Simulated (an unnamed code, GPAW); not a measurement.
# NiSeS (model structure) sheet: optical absorption

Aim: how much light one layer of NiSeS (model structure) absorbs, and at which energies. The cell was made here by substitution or stacking, whether or not such a phase is known. The cell is first relaxed with the unnamed code.

Program: GPAW 26.7.0. Level of theory: DFT, RPBE, plane-wave PAW (GPAW data sets), scalar-relativistic, RPA, optical limit. Results are calculated unless marked as measured.

### 1. The starting structure

The cell holds 3 atoms: 1 Se, 1 Ni and 1 S. Its edges and angles: a = 3.572 Å, b = 3.572 Å, c = 28.733 Å, α = 90.0°, β = 90.0°, γ = 120.0°. All Pt replaced by Ni in a single layer of PtSeS. Vacuum lies along c. The height across the vacuum is the one that the program set for its solve, not the one typed.

### 2. Relaxation

Spectra hang on bond lengths, so the cell is first brought to its minimum.

This step: DFT, RPBE, plane-wave PAW, default files, scalar-relativistic, relaxation (unnamed code).

The input, input.yaml:

```yaml
crystal:
  lattice:
    - [3.5723149194, 0.0, 0.0]
    - [-1.7861574597, 3.0937154705, 0.0]
    - [0.0, 0.0, 18.54275283]
  atoms:
    - { symbol: Se, position: [0.0, 0.0, 0.56651336] }
    - { symbol: Ni, position: [0.3333333333, 0.6666666667, 0.49656398], spin: 1.0 }
    - { symbol: S, position: [0.6666666667, 0.3333333333, 0.43348664] }
  periodic: [true, true, false]
magnetization:
  spin_polarized: true
kpoints:
  mp_grid: { grid: [7, 7, 1] }
scf:
  occupations: { method: fermi_dirac, width: 0.05 }
hamiltonian:
  xc: rpbe
output:
  forces: true
  stress: true
relax:
  f_tol: 0.02
  max_steps: 50
  cell: {}
```

Started as:

```
> dft run input.yaml --threads 1 --pin off --max-ram 4096MiB --backend cpu --events-out ev --progress --plain --runs-dir out
```

Numbers of over 12 decimals in the logs are rounded to 6 here.

The log of the run:

```text
Warning: crystal.periodic: the lattice vector that does not repeat stood 0.000° off the slab's normal, 18.543 Å along it as the deck builds it. The run solves the slab on a vector along the normal, 28.733 Å long, with every atom where it was (on the deck's vector they left 16.08 Å outside them, and the widest stretch free of ions among them is 1.30 Å). A fractional position that the run reports is one of the run's ce [...]
crystal.periodic: the lattice vector that does not repeat stood 0.000° off the slab's normal, 18.543 Å along it as the deck builds it. The run solves the slab on a vector along the normal, 28.733 Å long, with every atom where it was (on the deck's vector they left 16.08 Å outside them, and the widest stretch free of ions among them is 1.30 Å). A fractional position that the run reports is one of the run's cell, which [...]
Engine: dft, aarch64-unknown-linux-gnu
Pseudopotentials: kind: paw
Pseudopotential: Se, paw, valence charge 16, recommended cutoff 420 eV (normal), Se.paw
Pseudopotential: Ni, paw, valence charge 18, recommended cutoff 420 eV (normal), Ni.paw
Pseudopotential: S, paw, valence charge 6, recommended cutoff 420 eV (normal), S.paw
Functional definition: RPBE
  parameter kappa = 0.804
  parameter beta = 0.066725
  exchange = rpbe_x(kappa = kappa, mu = beta*pi^2/3)
  correlation = pbe_c(beta = beta)
Crystal: 3 atoms, lattice volume = 317.553 Å³
Basis set: ecut = 420 eV, 6139 PW (Γ), exchange–correlation on 48×48×400 points (8 copies of the dense FFT grid, shifted against one another)
Bands: 25, of which v1, the nominal top of the filled ones, is band 20 counted from 1 (19 counted from 0)
Symmetry: 6 space group operations
Space group: P3m1 (ITA 156), of the structure as read, at distance tolerance 6.8e-5 Å
Magnetic group: BNS 156.49 (UNI 1279), of the structure as read, at distance tolerance 6.8e-5 Å
k-points: 8 of 49 (time reversal used)
Non-local potential: Se, projectors of the file, l = 0: 2, l = 1: 2, l = 2: 3, l = 3: 1
Non-local potential: Ni, projectors of the file, l = 0: 3, l = 1: 2, l = 2: 3, l = 3: 1
Non-local potential: S, projectors of the file, l = 0: 2, l = 1: 2, l = 2: 2
PAW form: soft (Blöchl's): semilocal exchange-correlation on the pseudo side does not see the compensation charge
PAW frozen core: Se, regenerated for the run's functional, and the local potential with it (the file was generated under x = pbe(κ = 0.804, μ = 0.219515), c = pbe(β = 0.066725))
PAW frozen core: Ni, regenerated for the run's functional, and the local potential with it (the file was generated under x = pbe(κ = 0.804, μ = 0.219515), c = pbe(β = 0.066725))
PAW frozen core: S, regenerated for the run's functional, and the local potential with it (the file was generated under x = pbe(κ = 0.804, μ = 0.219515), c = pbe(β = 0.066725))
PAW one-centre angular grid: Se, 590 points (default); XC on 64 Gauss nodes
PAW one-centre angular grid: Ni, 590 points (default); XC on 64 Gauss nodes
PAW one-centre angular grid: S, 110 points (default); XC on 64 Gauss nodes
Initial density: superposition of atomic densities (neutral atoms: chi_scale 0, normalization atom)
Starting moments: Σ|m| = 1 μB on 1 of 3 sites
Initial wavefunctions: pseudopotential atomic-orbital guess
Functional: x = rpbe, c = pbe(β = 0.066725)
SCF iter   1: F=—  HF=-12224.785354 eV  |F-HF|=—  |Δ(HF+E_count)|=         —  Δρ=1.76e-2 (↑1.61e-2 ↓1.76e-2)  dr2=1.49e0  dr2_m=4.96e-1  M=0.031 μB ∫|m|=0.904 μB  β_m=0.30  ethr=3.10e-3  ⟨swp⟩=12.1  Hψ=2698  notcnv=0
Mixer restart at iter 1: flushing history
preconditioner: auto → none  [insulator: Δε(μ)=0.246 eV  Ē_g=8.714 eV  σ=0.050 eV  W_gap=0.84  n_scr=16 (ndim 8)  ℏωp=9.8 eV  f_vac=0.782  D(μ)=0.59/eV (n_scr^D=4)  ε∞_Penn≈2.3]
SCF iter   2: F=—  HF=-12225.680132 eV  |F-HF|=—  |Δ(HF+E_count)|=   8.95e-1  Δρ=1.69e-2 (↑1.28e-2 ↓1.69e-2)  dr2=8.77e0  dr2_m=3.25e-1  M=0.032 μB ∫|m|=0.801 μB  β_m=0.16  ethr=3.10e-3  ⟨swp⟩=4.4  Hψ=825  notcnv=0  defer=1  recentre
SCF iter   3: F=—  HF=-12225.152784 eV  |F-HF|=—  |Δ(HF+E_count)|=   5.27e-1  Δρ=1.54e-2 (↑1.32e-2 ↓1.54e-2)  dr2=1.69e0  dr2_m=3.86e-1  M=0.006 μB ∫|m|=0.830 μB  β_m=0.04  ethr=3.10e-3  ⟨swp⟩=4.2  Hψ=1243  notcnv=0  defer=1
SCF iter   4: F=—  HF=-12225.289427 eV  |F-HF|=—  |Δ(HF+E_count)|=   1.37e-1  Δρ=1.28e-2 (↑1.15e-2 ↓1.28e-2)  dr2=1.56e-1  dr2_m=3.08e-1  M=0.005 μB ∫|m|=0.768 μB  β_m=0.06  ethr=3.10e-3  ⟨swp⟩=3.1  Hψ=642  notcnv=0  defer=1
SCF iter   5: F=—  HF=-12225.799202 eV  |F-HF|=—  |Δ(HF+E_count)|=         —  Δρ=1.39e-2 (↑1.23e-2 ↓1.39e-2)  dr2=4.79e-2  dr2_m=4.75e-1  M=0.000 μB ∫|m|=0.243 μB  β_m=0.15  ethr=3.89e-4  ⟨swp⟩=5.1  Hψ=885  notcnv=0  defer=2
SCF iter   6: F=—  HF=-12225.886396 eV  |F-HF|=—  |Δ(HF+E_count)|=   8.72e-2  Δρ=6.56e-3 (↑4.37e-3 ↓6.56e-3)  dr2=2.54e-1  dr2_m=2.74e-2  M=-0.000 μB ∫|m|=0.233 μB  β_m=0.23  ethr=1.20e-4  ⟨swp⟩=4.7  Hψ=1170  notcnv=0  defer=1
SCF iter   7: F=—  HF=-12225.996413 eV  |F-HF|=—  |Δ(HF+E_count)|=   1.10e-1  Δρ=8.54e-3 (↑3.45e-3 ↓8.54e-3)  dr2=7.70e-2  dr2_m=1.04e-1  M=-0.000 μB ∫|m|=0.195 μB  β_m=0.22  ethr=1.20e-4  ⟨swp⟩=4.9  Hψ=1134  notcnv=0
SCF iter   8: F=—  HF=-12226.000743 eV  |F-HF|=—  |Δ(HF+E_count)|=   4.33e-3  Δρ=7.79e-3 (↑2.93e-3 ↓7.79e-3)  dr2=8.78e-2  dr2_m=8.30e-2  M=-0.000 μB ∫|m|=0.167 μB  β_m=0.45  ethr=1.20e-4  ⟨swp⟩=2.4  Hψ=608  notcnv=0
SCF iter   9: F=—  HF=-12226.005310 eV  |F-HF|=—  |Δ(HF+E_count)|=   4.57e-3  Δρ=3.21e-3 (↑2.17e-3 ↓3.21e-3)  dr2=9.26e-3  dr2_m=2.08e-2  M=0.000 μB ∫|m|=0.077 μB  β_m=0.63  ethr=1.20e-4  ⟨swp⟩=3.1  Hψ=645  notcnv=0
SCF iter  10: F=—  HF=-12226.003924 eV  |F-HF|=—  |Δ(HF+E_count)|=   1.39e-3  Δρ=7.55e-4 (↑7.55e-4 ↓5.30e-4)  dr2=4.63e-3  dr2_m=5.88e-5  M=0.000 μB ∫|m|=0.011 μB  β_m=0.82  ethr=2.32e-5  ⟨swp⟩=2.9  Hψ=886  notcnv=0
SCF iter  11: F=—  HF=-12226.004431 eV  |F-HF|=—  |Δ(HF+E_count)|=   5.07e-4  Δρ=4.41e-4 (↑2.93e-4 ↓4.41e-4)  dr2=1.68e-3  dr2_m=2.06e-5  M=0.000 μB ∫|m|=0.002 μB  β_m=0.81  ethr=1.16e-5  ⟨swp⟩=2.4  Hψ=577  notcnv=0
SCF iter  12: F=—  HF=-12226.004583 eV  |F-HF|=—  |Δ(HF+E_count)|=   1.52e-4  Δρ=4.45e-5 (↑4.45e-5 ↓4.31e-5)  dr2=7.84e-5  dr2_m=1.35e-6  M=0.000 μB ∫|m|=0.001 μB  β_m=0.79  ethr=4.21e-6  ⟨swp⟩=2.9  Hψ=641  notcnv=0
SCF iter  13: F=—  HF=-12226.004601 eV  |F-HF|=—  |Δ(HF+E_count)|=   1.88e-5  Δρ=8.33e-5 (↑5.57e-5 ↓8.33e-5)  dr2=7.03e-5  dr2_m=5.98e-7  M=-0.000 μB ∫|m|=0.000 μB  β_m=0.65  ethr=1.96e-7  ⟨swp⟩=2.9  Hψ=729  notcnv=0
[...]
SCF 3 converged in 11 iterations: F = -12226.085289 eV  dr2 = 2.65e-8
relax step   3: F+E_penalty+E_count = -12226.08528931 eV  Δ(F+E_penalty+E_count) = -1.496e-2 eV  max|allowed force component| = 5.623e-2 eV/Å  Δτ_max = 0.0107 Å  P = +0.173 N/m  Ω = 300.511 Å³  energy of the carried Pulay correction = +3.788e-4 eV  fix = [c, alpha, beta]  reactions: c +0.000 N/m  (11 SCF iters, dr2 threshold 3.00e-7 eV, accepted)
[...]
relax step   4: F+E_penalty+E_count = -12226.08553919 eV  Δ(F+E_penalty+E_count) = -2.499e-4 eV  max|allowed force component| = 4.153e-3 eV/Å  Δτ_max = 0.0045 Å  P = -0.012 N/m  Ω = 300.882 Å³  energy of the carried Pulay correction = +3.704e-4 eV  fix = [c, alpha, beta]  reactions: c -0.000 N/m  (9 SCF iters, dr2 threshold 1.98e-7 eV, accepted)
Initial wavefunctions: pseudopotential atomic-orbital guess (no wavefunctions were taken with the density)
iter 1 solved again at ethr=1.50e-6 eV; its pass at ethr=3.10e-3 eV (dr2=5.99e-4 eV) is discarded
SCF iter   1: F=—  HF=-12226.085071 eV  |F-HF|=—  |Δ(HF+E_count)|=         —  Δρ=4.14e-5 (↑4.14e-5 ↓4.14e-5)  dr2=1.73e-5  dr2_m=1.51e-11  M=-0.000 μB ∫|m|=0.000 μB  β_m=0.65  ethr=1.50e-6  ⟨swp⟩=5.0  Hψ=4036  notcnv=0
preconditioner: auto → none  [insulator: Δε(μ)=0.477 eV  Ē_g=8.868 eV  σ=0.050 eV  W_gap=0.98  n_scr=16 (ndim 8)  ℏωp=10.0 eV  f_vac=0.787  D(μ)=0.05/eV (n_scr^D=0)  ε∞_Penn≈2.3]
SCF iter   2: F=—  HF=-12226.085040 eV  |F-HF|=—  |Δ(HF+E_count)|=   3.14e-5  Δρ=5.10e-5 (↑5.10e-5 ↓5.10e-5)  dr2=3.52e-5  dr2_m=2.73e-12  M=-0.000 μB ∫|m|=0.000 μB  β_m=0.30  ethr=4.33e-8  ⟨swp⟩=3.1  Hψ=864  notcnv=0
SCF iter   3: F=—  HF=-12226.085041 eV  |F-HF|=—  |Δ(HF+E_count)|=   6.79e-7  Δρ=1.72e-5 (↑1.72e-5 ↓1.72e-5)  dr2=1.55e-5  dr2_m=3.97e-12  M=-0.000 μB ∫|m|=0.000 μB  β_m=0.27  ethr=4.33e-8  ⟨swp⟩=2.2  Hψ=628  notcnv=0
SCF iter   4: F=—  HF=-12226.085041 eV  |F-HF|=—  |Δ(HF+E_count)|=   2.68e-7  Δρ=1.31e-5 (↑1.30e-5 ↓1.31e-5)  dr2=1.15e-5  dr2_m=4.52e-12  M=-0.000 μB ∫|m|=0.000 μB  β_m=0.21  ethr=3.88e-8  ⟨swp⟩=1.9  Hψ=445  notcnv=0
SCF iter   5: F=—  HF=-12226.085041 eV  |F-HF|=—  |Δ(HF+E_count)|=   1.36e-7  Δρ=7.04e-6 (↑7.04e-6 ↓7.04e-6)  dr2=3.68e-6  dr2_m=1.75e-12  M=-0.000 μB ∫|m|=0.000 μB  β_m=0.38  ethr=2.88e-8  ⟨swp⟩=1.2  Hψ=411  notcnv=0
SCF iter   6: F=—  HF=-12226.085041 eV  |F-HF|=—  |Δ(HF+E_count)|=   7.83e-7  Δρ=4.14e-6 (↑4.14e-6 ↓4.11e-6)  dr2=3.80e-7  dr2_m=1.87e-12  M=-0.000 μB ∫|m|=0.000 μB  β_m=0.56  ethr=9.19e-9  ⟨swp⟩=1.7  Hψ=473  notcnv=0
SCF iter   7: F=—  HF=-12226.085043 eV  |F-HF|=—  |Δ(HF+E_count)|=   1.17e-6  Δρ=1.21e-6 (↑1.21e-6 ↓1.21e-6)  dr2=2.99e-8  dr2_m=1.97e-12  M=-0.000 μB ∫|m|=0.000 μB  β_m=0.61  ethr=9.50e-10  ⟨swp⟩=2.8  Hψ=754  notcnv=0
SCF iter   8: F=—  HF=-12226.085043 eV  |F-HF|=—  |Δ(HF+E_count)|=   2.67e-7  Δρ=2.48e-6 (↑2.47e-6 ↓2.48e-6)  dr2=5.78e-8  dr2_m=2.85e-13  M=-0.000 μB ∫|m|=0.000 μB  β_m=0.61  ethr=7.46e-11  ⟨swp⟩=3.1  Hψ=709  notcnv=0
SCF iter   9: F=—  HF=-12226.085043 eV  |F-HF|=—  |Δ(HF+E_count)|=   1.21e-7  Δρ=1.35e-6 (↑1.35e-6 ↓1.35e-6)  dr2=1.93e-8  dr2_m=3.28e-14  M=-0.000 μB ∫|m|=0.000 μB  β_m=0.74  ethr=7.46e-11  ⟨swp⟩=2.7  Hψ=776  notcnv=0
SCF iter  10: F=—  HF=-12226.085043 eV  |F-HF|=—  |Δ(HF+E_count)|=   1.56e-8  Δρ=7.85e-8 (↑7.48e-8 ↓7.85e-8)  dr2=9.01e-11  dr2_m=4.53e-14  M=0.000 μB ∫|m|=0.000 μB  β_m=0.73  ethr=4.82e-11  ⟨swp⟩=3.0  Hψ=815  notcnv=0
SCF iter  11: F=—  HF=-12226.085043 eV  |F-HF|=—  |Δ(HF+E_count)|=  3.27e-11  Δρ=7.39e-8 (↑6.38e-8 ↓7.39e-8)  dr2=4.82e-11  dr2_m=8.18e-14  M=-0.000 μB ∫|m|=0.000 μB  β_m=0.70  ethr=1.00e-12  ⟨swp⟩=3.1  Hψ=820  notcnv=0
SCF iter  12: F=—  HF=-12226.085043 eV  |F-HF|=—  |Δ(HF+E_count)|=  3.82e-11  Δρ=3.04e-8 (↑3.04e-8 ↓3.03e-8)  dr2=1.10e-11  dr2_m=2.46e-16  M=0.000 μB ∫|m|=0.000 μB  β_m=0.65  ethr=1.00e-12  ⟨swp⟩=1.6  Hψ=474  notcnv=0
SCF iter  13: F=-12226.085043 eV  HF=-12226.085043 eV  |F-HF|=5.82e-11  |Δ(HF+E_count)|=  6.73e-11  Δρ=3.99e-8 (↑3.99e-8 ↓3.66e-8)  dr2=1.53e-11  dr2_m=8.19e-15  M=0.000 μB ∫|m|=0.000 μB  ethr=1.00e-12  ⟨swp⟩=7.2  Hψ=2282  notcnv=0
the starting moments were not kept: the SCF closed with an absolute magnetisation of 6.4e-8 μB, where they sum to 1 μB in size (1 site). That is at most 0.1 of that sum. Measured as dr2_m measures the in/out step, that magnetisation stands 3.8e-15 eV from none, at or under the dr2_threshold of 1.9e-11 eV: it is no larger than a step whose dr2_m would equal this threshold.
SCF 5 converged in 13 iterations: F = -12226.085043 eV  dr2 = 1.53e-11
relax step   5: F+E_penalty+E_count = -12226.08504303 eV  Δ(F+E_penalty+E_count) = +4.962e-4 eV  max|allowed force component| = 4.151e-3 eV/Å  Δτ_max = 0.0000 Å  P = -0.006 N/m  Ω = 300.882 Å³  fix = [c, alpha, beta]  reactions: c -0.000 N/m  stress off target by 5.52e-3 N/m on what of the cell is left free  SCF on the basis re-selected at this cell (its energy is not comparable with the rows above)  (13 SCF iters)
basis re-selected at this cell: Δ(F+E_penalty+E_count) = +4.962e-4 eV, ΔP = +0.006 N/m vs the last step (what re-selecting the basis moved, of the pressure what is left beyond the Pulay correction that the steps carried, after the strain that the cell walked since its last selection, with what the two solves' SCF thresholds leave and, on support functions, any second-order correction that the steps lacked; it is no m [...]
SCF converged after 13 iterations
Magnetization: 0.0000 μB (20.0000 up, 20.0000 down)
Absolute magnetization: 0.0000 μB (∫|ρ↑−ρ↓|, with the PAW one-centre terms)
Spin contamination: 0.0000 ħ² per cell (⟨S²⟩ above its minimum at these occupations)
Per-site moments (μB) at R_I (Å): [(-4.254987880741907e-9, 0.984189), (2.989134358439678e-8, 0.951063), (-1.170621820101369e-8, 0.951063)]
Free energy (F): -12226.085043 eV
Harris-Foulkes:  -12226.085043 eV  (|F-HF|=5.82e-11)
Internal energy: -12226.084258 eV  (E = F + TS)
E sigma→0 (E₀):  -12226.084650 eV
Entropy (-TS):   -0.000785 eV (-0.262 meV/atom)
Fermi energy:    -5.188444 eV
--- Per-component energies (eV) ---
  E_band       = -1390.125891
  E_kinetic    = 503.636622
  E_local      = -90698.339538  (includes V_loc(G=0)·N_el)
  E_nonlocal   = 63.625500
  E_hartree    = 44669.251312
  E_xc         = -285.253008
  E_vxc        = -293.004027  (∫ρ·V_xc dr)
  E_paw        = -4152.966639  (= ΣΔE_a)
  E_vpaw       = -304.547521  (= ΣTr[D̂ρ^β])
  E_aug_tail   = -0.000041  (compensation charges beyond the density's cutoff)
  E_ewald      = 37674.317048
  E_core_change = -0.355513  (= ΣΔE_core)
  E_smearing   = -0.000785  (= −TS)
  E_closure    = -0.000000  (closes the sum)
  Σ components = -12226.085043   (vs F -12226.085043, Δ=0.00e0)
--- Forces (eV/Å), atoms counted from 1 ---
  atom   1  Se     0.00000000     0.00000000    -0.00415091
  atom   2  Ni    -0.00000000    -0.00000000     0.00156164
  atom   3  S      0.00000000     0.00000000     0.00259055
  max |Σ_I F_I| component: 1.28e-6 eV/Å
--- 2D stress c σ (N/m, compression-positive) ---
       -0.005524       0.000000      -0.000000
        0.000000      -0.005524      -0.000000
       -0.000000      -0.000000      -0.000000
  P = ½ c Tr σ = -0.0055 N/m
--- Relaxed structure (4 steps of the walk, 4 accepted, 1 SCFs on fresh bases) ---
  F+E_penalty+E_count = -12226.08504303 eV   max|allowed force component| = 4.151e-3 eV/Å   (the final SCF, on the basis selected at the relaxed cell)
  cell:  # Å, volume = 300.8824 Å³
    - [3.477281, 0, 0]
    - [-1.738641, 3.011414, 0]
    - [0, 0, 28.733363]
  atoms:
    - { symbol: Se, position: [0, 0, 0.364995] }
    - { symbol: Ni, position: [0.333333, 0.666667, 0.320126] }
    - { symbol: S, position: [0.666667, 0.333333, 0.280670] }
```

Run time: 70 s. Hardware: 1 thread of Arm Neoverse V2, shared host; peak memory 0.55 GiB.

With the open boundary the program solves in a cell lengthened to 28.7 Å along the normal; volumes below are of that cell.

The steps of the relaxation:

| step | energy less that of the first step (eV) | largest force component (eV/Å) | volume (Å³) |
| --- | --- | --- | --- |
| 1 | 0.0000 | 0.6359 | 317.55 |
| 2 | -0.0657 | 0.1911 | 309.86 |
| 3 | -0.0807 | 0.0562 | 300.51 |
| 4 | -0.0809 | 0.0042 | 300.88 |
| 5* | -0.0804 | 0.0042 | 300.88 |

Relaxation steps marked * repeat the geometry before them on a plane-wave basis chosen anew for their cell, so energy and pressure can jump there.

Forces are held to the 6 operations that the run works with; a distortion that breaks them can't arise in this run.

| cell as run | before | after | change |
| --- | --- | --- | --- |
| a (Å) | 3.572 | 3.477 | -2.7 % |
| b (Å) | 3.572 | 3.477 | -2.7 % |

The atoms that moved most (Å, along periodic axes as changes of fractional coordinates times the final cell, across vacuum about the mean position):

```
atom     dx     dy      dz  length
  S3  0.000  0.000   0.027   0.027
 Se1  0.000  0.000  -0.017   0.017
 Ni2  0.000  0.000  -0.009   0.009
```

The relaxed structure:

```
Se Ni S
1.0
     3.47728    0.00000    0.00000
    -1.73864    3.01141    0.00000
     0.00000    0.00000   28.73336
Se Ni S
1 1 1
Direct
  0.00000 0.00000 0.36499
  0.33333 0.66667 0.32013
  0.66667 0.33333 0.28067
```

The relaxation ends with a largest force component of 0.0042 eV/Å. No moment survives the cycle: this start ends non-magnetic.

[end of part 1 of 2]

[Machine, clock and banner lines and Python warnings are left out of the logs.]

[Logs are printed without paths, hosts, clocks, repeated set-up lines and the standing remarks that a program may print on its own settings, such as how far it seeks lower states.]

[Hosts, paths, dates, database ids (printed as entryN), source tags and the programs' standing remarks are cut or masked in the printed files.]
